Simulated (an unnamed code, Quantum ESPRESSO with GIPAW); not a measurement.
# How far relaxation moves the shieldings of LiH3O2

Aim: relax the atoms of LiH3O2 and see how far that moves its NMR shieldings.

Program: Quantum ESPRESSO with GIPAW 8.0dev (patched build). Level of theory: DFT, PBEsol, plane-wave PAW (pslibrary 1.0.0 recipes), relaxation. Results are calculated unless marked as measured.

## 1. The starting structure

It takes space group C2/m (No. 12, monoclinic). Conventional cell: a = 7.370 Å, b = 8.260 Å, c = 3.190 Å, α = 90.00°, β = 110.30°, γ = 90.00°. O has 3 H at 0.94 to 1.76 Å and 2 Li at 1.96 Å nearest. Nearest to O lie 2 H at 1.07 Å and 2 Li at 1.97 Å. Nearest to Li lie 4 O at 1.96 to 1.97 Å. H has 1 O at 0.94 Å nearest. H has 1 O at 1.07 Å nearest. Farther neighbours and most contacts between anions are not listed.

## 2. Relaxation

The atoms that the input leaves free are moved downhill until their forces fall under the threshold; the cell stays fixed.

relax.in

```
&control
  calculation = 'relax'
  prefix = 'x'
  outdir = './tmp/'
  pseudo_dir = './'
  nstep = 50
  forc_conv_thr = 6.0d-04
  etot_conv_thr = 1.0d-05
/
&system
  ibrav = 0
  nat = 12
  ntyp = 3
  ecutwfc = 50
  ecutrho = 330
  nbnd = 18
/
&electrons
  conv_thr = 1.0d-08
  mixing_beta = 0.7
  electron_maxstep = 100
/
&ions
/
ATOMIC_SPECIES
  O 15.999 O.pbesol-n-kjpaw_psl.1.0.0-gipaw.UPF
  Li 6.940 Li.pbesol-sl-kjpaw_psl.1.0.0-gipaw.UPF
  H 1.008 H.pbesol-kjpaw_psl.1.0.0-gipaw.UPF
CELL_PARAMETERS angstrom
  3.68500000 -4.13000000 0.00000000
  3.68500000 4.13000000 0.00000000
  -1.10672473 0.00000000 2.99186570
ATOMIC_POSITIONS crystal
  O 0.71430000 0.71430000 0.60480000
  O 0.28570000 0.28570000 0.39520000
  O 0.20660000 0.79340000 0.00000000
  O 0.79340000 0.20660000 0.00000000
  Li 0.34740000 0.65260000 0.50000000
  Li 0.65260000 0.34740000 0.50000000
  H 0.76300000 0.76300000 0.36900000
  H 0.23700000 0.23700000 0.63100000
  H 0.22500000 0.98900000 0.00400000
  H 0.01100000 0.77500000 0.99600000
  H 0.77500000 0.01100000 0.99600000
  H 0.98900000 0.22500000 0.00400000
K_POINTS automatic
  3 3 5 0 0 0
```

On the command line:

```
$ mpirun -np 4 pw.x -nk 4 -in relax.in > relax.out
```

What it wrote:

```text
using ibrav=0 with symmetry is DISCOURAGED, use correct ibrav instead

     bravais-lattice index     =            0
     lattice parameter (alat)  =      10.4596  a.u.
     unit-cell volume          =     614.5486 (a.u.)^3
     number of atoms/cell      =           12
     number of atomic types    =            3
     number of electrons       =        36.00
     number of Kohn-Sham states=           18
     kinetic-energy cutoff     =      50.0000  Ry
     charge density cutoff     =     330.0000  Ry
     scf convergence threshold =      1.0E-08
     mixing beta               =       0.7000
     number of iterations used =            8  plain     mixing
     energy convergence thresh.=      1.0E-05
     force convergence thresh. =      6.0E-04
     Exchange-correlation= SLA-PW-PSX-PSC
                           (   1   4  10   8   0   0   0)
     nstep                     =           50

     celldm(1)=  10.459617  celldm(2)=   0.000000  celldm(3)=   0.000000
     celldm(4)=   0.000000  celldm(5)=   0.000000  celldm(6)=   0.000000

     crystal axes: (cart. coord. in units of alat)
               a(1) = (   0.665764  -0.746162   0.000000 )
               a(2) = (   0.665764   0.746162   0.000000 )
               a(3) = (  -0.199951   0.000000   0.540537 )

     reciprocal axes: (cart. coord. in units 2 pi/alat)
               b(1) = (  0.751016 -0.670096  0.277809 )
               b(2) = (  0.751016  0.670096  0.277809 )
               b(3) = ( -0.000000  0.000000  1.850013 )

     PseudoPot. # 1 for O  read from file:
     ./O.pbesol-n-kjpaw_psl.1.0.0-gipaw.UPF

     PseudoPot. # 2 for Li read from file:
     ./Li.pbesol-sl-kjpaw_psl.1.0.0-gipaw.UPF

     PseudoPot. # 3 for H  read from file:
     ./H.pbesol-kjpaw_psl.1.0.0-gipaw.UPF

     atomic species   valence    mass     pseudopotential
     O                 6.00    15.99900     O ( 1.00)
     Li                3.00     6.94000     Li( 1.00)
     H                 1.00     1.00800     H ( 1.00)

      4 Sym. Ops., with inversion, found

   Cartesian axes

     site n.     atom                  positions (alat units)
         1        O      tau(   1) = (   0.8301809  -0.0000000   0.3269166  )
         2        O      tau(   2) = (   0.3013973   0.0000000   0.2136201  )
         3        O      tau(   3) = (   0.6657644   0.4378479   0.0000000  )
         4        O      tau(   4) = (   0.6657644  -0.4378479   0.0000000  )
         5        Li     tau(   5) = (   0.5657891   0.2277286   0.2702683  )
         6        Li     tau(   6) = (   0.5657891  -0.2277286   0.2702683  )
         7        H      tau(   7) = (   0.9421747   0.0000000   0.1994580  )
         8        H      tau(   8) = (   0.1894035  -0.0000000   0.3410787  )
         9        H      tau(   9) = (   0.8074382   0.5700678   0.0021621  )
        10        H      tau(  10) = (   0.3241400   0.5700678   0.5383745  )
        11        H      tau(  11) = (   0.3241400  -0.5700678   0.5383745  )
        12        H      tau(  12) = (   0.8074382  -0.5700678   0.0021621  )

     number of k points=    16
                       cart. coord. in units 2pi/alat
        k(    1) = (   0.0000000   0.0000000   0.0000000), wk =   0.0444444
        k(    2) = (   0.0000000   0.0000000   0.3700026), wk =   0.0888889
        k(    3) = (   0.0000000   0.0000000   0.7400053), wk =   0.0888889
        k(    4) = (   0.2503388   0.2233653   0.0926031), wk =   0.1777778
        k(    5) = (   0.2503388   0.2233653   0.4626058), wk =   0.1777778
        k(    6) = (   0.2503388   0.2233653   0.8326084), wk =   0.1777778
        k(    7) = (   0.2503388   0.2233653  -0.6474021), wk =   0.1777778
        k(    8) = (   0.2503388   0.2233653  -0.2773995), wk =   0.1777778
        k(    9) = (   0.5006776   0.0000000   0.1852063), wk =   0.0888889
        k(   10) = (   0.5006776   0.0000000   0.5552089), wk =   0.0888889
        k(   11) = (   0.5006776   0.0000000   0.9252115), wk =   0.0888889
        k(   12) = (   0.5006776   0.0000000  -0.5547990), wk =   0.0888889
        k(   13) = (   0.5006776   0.0000000  -0.1847964), wk =   0.0888889
        k(   14) = (  -0.0000000  -0.4467305  -0.0000000), wk =   0.0888889
        k(   15) = (  -0.0000000  -0.4467305   0.3700026), wk =   0.1777778
        k(   16) = (  -0.0000000  -0.4467305   0.7400053), wk =   0.1777778

     Dense  grid:    62205 G-vectors     FFT dimensions: (  64,  64,  36)

     Smooth grid:    29409 G-vectors     FFT dimensions: (  48,  48,  27)

     Check: negative core charge=   -0.000005

     Initial potential from superposition of free atoms

     starting charge      35.9903, renormalised to      36.0000
     Starting wfcs are   32 randomized atomic wfcs

     Self-consistent Calculation

     iteration #  1     ecut=    50.00 Ry     beta= 0.70
     Davidson diagonalization with overlap
     ethr =  1.00E-02,  avg # of iterations =  2.0

     total energy              =    -200.91954784 Ry
     estimated scf accuracy    <       1.78502625 Ry

     iteration #  2     ecut=    50.00 Ry     beta= 0.70
     Davidson diagonalization with overlap
     ethr =  4.96E-03,  avg # of iterations =  6.8

     total energy              =    -201.65457338 Ry
     estimated scf accuracy    <       0.95569476 Ry

[...]
estimated scf accuracy    <       0.00331550 Ry

     [... 289 further iterations ...]
[...]
End of self-consistent calculation
     [one-electron energies left out]

!    total energy              =    -202.00008284 Ry
     total all-electron energy =      -637.449695 Ry
[...]
The total energy is the sum of the following terms:
     one-electron contribution =     -87.08837161 Ry
     hartree contribution      =      56.08156863 Ry
     xc contribution           =     -40.93288716 Ry
     ewald contribution        =     -93.55151168 Ry
     one-center paw contrib.   =     -36.50888102 Ry

     convergence has been achieved in  14 iterations

     Forces acting on atoms (cartesian axes, Ry/au):

     atom    1 type  1   force =     0.00022261   -0.00000000   -0.00059060
     atom    2 type  1   force =    -0.00022261    0.00000000    0.00059060
     atom    3 type  1   force =    -0.00000000   -0.00033216    0.00000000
     atom    4 type  1   force =     0.00000000    0.00033216    0.00000000
     atom    5 type  2   force =     0.00000000    0.00028751    0.00000000
     atom    6 type  2   force =     0.00000000   -0.00028751   -0.00000000
     atom    7 type  3   force =    -0.00022535    0.00000000    0.00061670
     atom    8 type  3   force =     0.00022535   -0.00000000   -0.00061670
     atom    9 type  3   force =    -0.00013775    0.00012157    0.00007521
     atom   10 type  3   force =     0.00013775    0.00012157   -0.00007521
[...]
Total force =     0.001484     Total SCF correction =     0.000004
     Energy error            =      7.0E-06 Ry
     Gradient error          =      6.2E-04 Ry/Bohr

     number of scf cycles    =  28
     number of bfgs steps    =  27

     energy             old  =    -202.0000758897 Ry
     energy             new  =    -202.0000828424 Ry

     CASE: energy            _new < energy            _old

     new trust radius        =       0.0020321495 bohr
     new conv_thr            =            1.0E-10 Ry

ATOMIC_POSITIONS (crystal)
O                0.7172498865        0.7172498865        0.6183225729
O                0.2827501135        0.2827501135        0.3816774271
O                0.2056790053        0.7943209947       -0.0000000000
O                0.7943209947        0.2056790053        0.0000000000
Li               0.3445940874        0.6554059126        0.5000000000
Li               0.6554059126        0.3445940874        0.5000000000
H                0.7366797989        0.7366797989        0.3292087269
H                0.2633202011        0.2633202011        0.6707912731
H                0.2439793439        0.9858526851        0.1409130405
H                0.0141473149        0.7560206561        0.8590869595
[...]
XML data file
     NEW-OLD atomic charge density approx. for the potential

     Check: negative core charge=   -0.000005

     Self-consistent Calculation

[...]
Threshold (ethr) on eigenvalues was too large:
     Diagonalizing with lowered threshold

[...]
total energy              =    -202.00008437 Ry
[...]
iteration #  2     ecut=    50.00 Ry     beta= 0.70
     Davidson diagonalization with overlap
     ethr =  2.93E-09,  avg # of iterations =  2.0

     total energy              =    -202.00008451 Ry
     estimated scf accuracy    <       0.00000005 Ry

     iteration #  3     ecut=    50.00 Ry     beta= 0.70
     Davidson diagonalization with overlap
     ethr =  1.29E-10,  avg # of iterations = 10.2

     total energy              =    -202.00008458 Ry
     estimated scf accuracy    <       0.00000001 Ry

     iteration #  4     ecut=    50.00 Ry     beta= 0.70
     Davidson diagonalization with overlap
     ethr =  3.75E-11,  avg # of iterations =  5.8

     total energy              =    -202.00008458 Ry
     estimated scf accuracy    <          1.7E-09 Ry

     iteration #  5     ecut=    50.00 Ry     beta= 0.70
     Davidson diagonalization with overlap
     ethr =  4.78E-12,  avg # of iterations =  8.1

     total energy              =    -202.00008459 Ry
     estimated scf accuracy    <          6.2E-10 Ry

     iteration #  6     ecut=    50.00 Ry     beta= 0.70
     Davidson diagonalization with overlap
     ethr =  1.72E-12,  avg # of iterations =  5.8

     End of self-consistent calculation
     [one-electron energies left out]

!    total energy              =    -202.00008459 Ry
     total all-electron energy =      -637.449697 Ry
     estimated scf accuracy    <          4.7E-11 Ry

     The total energy is the sum of the following terms:
     one-electron contribution =     -87.08387394 Ry
     hartree contribution      =      56.07913111 Ry
     xc contribution           =     -40.93294030 Ry
     ewald contribution        =     -93.55351207 Ry
     one-center paw contrib.   =     -36.50888940 Ry

     convergence has been achieved in   6 iterations

     Forces acting on atoms (cartesian axes, Ry/au):

[...]
atom    8 type  3   force =     0.00012535    0.00000000   -0.00024392
     atom    9 type  3   force =    -0.00004705    0.00004824    0.00003178
     atom   10 type  3   force =     0.00004705    0.00004824   -0.00003178
     atom   11 type  3   force =     0.00004705   -0.00004824   -0.00003178
     atom   12 type  3   force =    -0.00004705   -0.00004824    0.00003178

     Total force =     0.000570     Total SCF correction =     0.000004
     Energy error            =      1.7E-06 Ry
     Gradient error          =      2.4E-04 Ry/Bohr

     bfgs converged in  29 scf cycles and  28 bfgs steps
     (criteria: energy <  1.0E-05 Ry, force <  6.0E-04 Ry/Bohr)

     End of BFGS Geometry Optimization

     Final energy             =    -202.0000845861 Ry

     File ./tmp/x.bfgs deleted, as requested
Begin final coordinates

ATOMIC_POSITIONS (crystal)
[...]
H                0.2633202011        0.2633202011        0.6707912731
H                0.2439793439        0.9858526851        0.1409130405
H                0.0141473149        0.7560206561        0.8590869595
H                0.7560206561        0.0141473149        0.8590869595
H                0.9858526851        0.2439793439        0.1409130405
End final coordinates

     XML data file, charge density, pseudopotentials, collected wavefunctions

   JOB DONE.
```

The job ended after 4 min (4 MPI ranks of Arm Neoverse V2, shared host; peak memory 0.38 GiB).

Step by step (22 of 29):

```csv
step,energy less that of the first step (eV),largest force (eV/Å)
1,0.0000,2.9352
2,-0.4269,2.3873
4,-0.9104,2.0152
5,-1.2240,2.2942
6,-1.4077,0.8639
8,-1.5052,0.4458
9,-1.5261,0.4648
10,-1.5365,0.2530
12,-1.5445,0.2327
13,-1.5491,0.2333
14,-1.5541,0.1809
16,-1.5611,0.1970
17,-1.5651,0.1500
18,-1.5693,0.0811
20,-1.5716,0.0683
21,-1.5732,0.0915
22,-1.5751,0.1009
24,-1.5795,0.0764
25,-1.5800,0.0503
26,-1.5802,0.0382
28,-1.5805,0.0169
29,-1.5805,0.0071
```

The atoms that moved most (Å):

| atom | dx | dy | dz | length |
| --- | --- | --- | --- | --- |
| H12 | -0.093 | 0.091 | 0.410 | 0.430 |
| H9 | -0.093 | -0.091 | 0.410 | 0.430 |
| H11 | 0.093 | 0.091 | -0.410 | 0.430 |
| H10 | 0.093 | -0.091 | -0.410 | 0.430 |
| H7 | -0.150 | 0.000 | -0.119 | 0.191 |
| H8 | 0.150 | 0.000 | 0.119 | 0.191 |
| O1 | 0.007 | 0.000 | 0.040 | 0.041 |
| O2 | -0.007 | 0.000 | -0.040 | 0.041 |

The relaxed structure:

```xyz
12
Lattice="3.6850 -4.1300 0.0000 3.6850 4.1300 0.0000 -1.1067 0.0000 2.9919" Properties=species:S:1:pos:R:3 pbc="T T T"
O     4.6018    0.0000    1.8499
O     1.6615    0.0000    1.1419
O     3.6850    2.4311    0.0000
O     3.6850   -2.4311    0.0000
Li    3.1316    1.2837    1.4959
Li    3.1316   -1.2837    1.4959
H     5.0650    0.0000    0.9849
H     1.1983    0.0000    2.0069
H     4.3760    3.0639    0.4216
H     1.8873    3.0639    2.5703
H     1.8873   -3.0639    2.5703
H     4.3760   -3.0639    0.4216
```

The relaxation ends 132 meV an atom lower, with a largest force of 0.0071 eV/Å.

## 3. Shieldings on the relaxed structure

The current that a uniform magnetic field induces gives the shielding at each nucleus.

pw.x and gipaw.x (a patched development version of Quantum ESPRESSO), PBEsol, 55 Ry, mesh 4×4×6.

nmr.in

```
&inputgipaw
  job = 'nmr'
  prefix = 'x'
  tmp_dir = './tmp/'
  restart_mode = 'from_scratch'
  verbosity = 'low'
  q_gipaw = 0.01
  spline_ps = .true.
  conv_threshold = 1.0d-11
  use_nmr_macroscopic_shape = .false.
  pawproj(1) = .true.
  pawproj(2) = .true.
  pawproj(3) = .true.
/
```

On the command line:

```
$ mpirun -np 4 gipaw.x -in nmr.in > nmr.out
```

What it wrote:

```text
[banner, memory and clock lines left out]
[a note of our patched build left out]

     Parallelizing q-star over 1 images

     IMPORTANT: XC functional enforced from input :
     Exchange-correlation= PBESOL
                           (   1   4  10   8   0   0   0)
     Any further DFT definition will be discarded
     Please, verify this is what you really want

     Check: negative core charge=   -0.000005
[...]
projs nearly linearly dependent: l=0  n1,n2= 1, 2  s=  0.99970544
[...]
alpha_pv=     82.5448 eV

     spline_ps is .false., expect some extrapolation errors

     q-space interpolation up to    66.00 Rydberg

     GIPAW job: nmr
     NMR macroscopic correction: no
[...]
Computing the magnetic susceptibility     isolve=0    ethr=  0.1000E-10
     Starting from scratch
     k-point #    1 of    34      pool #  1    cpu time:       0.5
[...]
End of magnetic susceptibility calculation

     f-sum rule (1st term):
           -31.7204          0.0000         -0.0018
[...]
O       3    anisotropy:     57.83    eta:    0.7036
[...]
Atom  4  O   pos: (  0.665764 -0.439222  0.000000)  Total sigma:         234.65
[...]
Atom  5  Li  pos: (  0.565789  0.231916  0.270268)  Total sigma:          79.21
[...]
Li      5    anisotropy:     -3.44    eta:    0.5166
[...]
Atom  6  Li  pos: (  0.565789 -0.231916  0.270268)  Total sigma:          79.21
[...]
Atom  7  H   pos: (  0.915085  0.000000  0.177949)  Total sigma:          21.88
[...]
H       7    anisotropy:     18.23    eta:    0.0217
[...]
Atom  8  H   pos: (  0.216493 -0.000000  0.362587)  Total sigma:          21.88
[...]
Atom  9  H   pos: (  0.790603  0.553558  0.076169)  Total sigma:          12.65
[...]
H       9    anisotropy:     34.69    eta:    0.0736
[...]
Atom 10  H   pos: (  0.340975  0.553558  0.464368)  Total sigma:          12.65
[...]
Atom 11  H   pos: (  0.340975 -0.553558  0.464368)  Total sigma:          12.65
[...]
Atom 12  H   pos: (  0.790603 -0.553558  0.076169)  Total sigma:          12.65
[...]
```

Elapsed: 7 min, on 4 MPI ranks; peak memory 0.33 GiB.

Before and after:

```csv
site,atom no.,mean bond before (Å),after (Å),σ_iso before (ppm),after (ppm)
O(1),1,1.618,1.649,194.7,228.9
O(2),3,1.523,1.496,175.1,234.7
Li,5,1.965,1.974,79.26,79.21
H(1),7,0.939,0.981,24.10,21.88
H(2),9,1.073,1.027,14.07,12.65
```

## 4. What came out

```yaml
sigma_iso_of_o_1: 228.9 ppm
sigma_iso_of_o_2: 234.7 ppm
sigma_iso_of_li: 79.21 ppm
sigma_iso_of_h_1: 21.88 ppm
sigma_iso_of_h_2: 12.65 ppm
```

The largest change of shielding is +59.6 ppm, on O(2). The largest move of an atom is 0.430 Å in the cell's frame. Hydrogen's values are less sure: spans of ¹H carry errors of some ppm on PAW files, the bulk susceptibility matters on its narrow scale, and it is treated as a fixed classical nucleus at 0 K. In PBE checks against another PAW code, field gradients made this way came out (cores as stored) 4 to 9 % larger on O (three silicas and corundum) and 6 % smaller on Al (corundum alone). Groups such as H2O often reorient fast at room temperature, which averages anisotropies and couplings that this rigid-lattice calculation keeps whole. This build of gipaw.x prints that it is not audited and that its numbers are no references by themselves. The session's other runs are not shown; 0 of its 8 runs failed.

[Banner, clock, file and message-heading lines were taken out of the pw.x and gipaw.x logs.]

[Logs are printed without paths, hosts, clocks, repeated set-up lines and the standing remarks that a program may print on its own settings, such as how far it seeks lower states.]

[Hosts, paths, dates, database ids (printed as entryN), source tags and the programs' standing remarks are cut or masked in the printed files.]
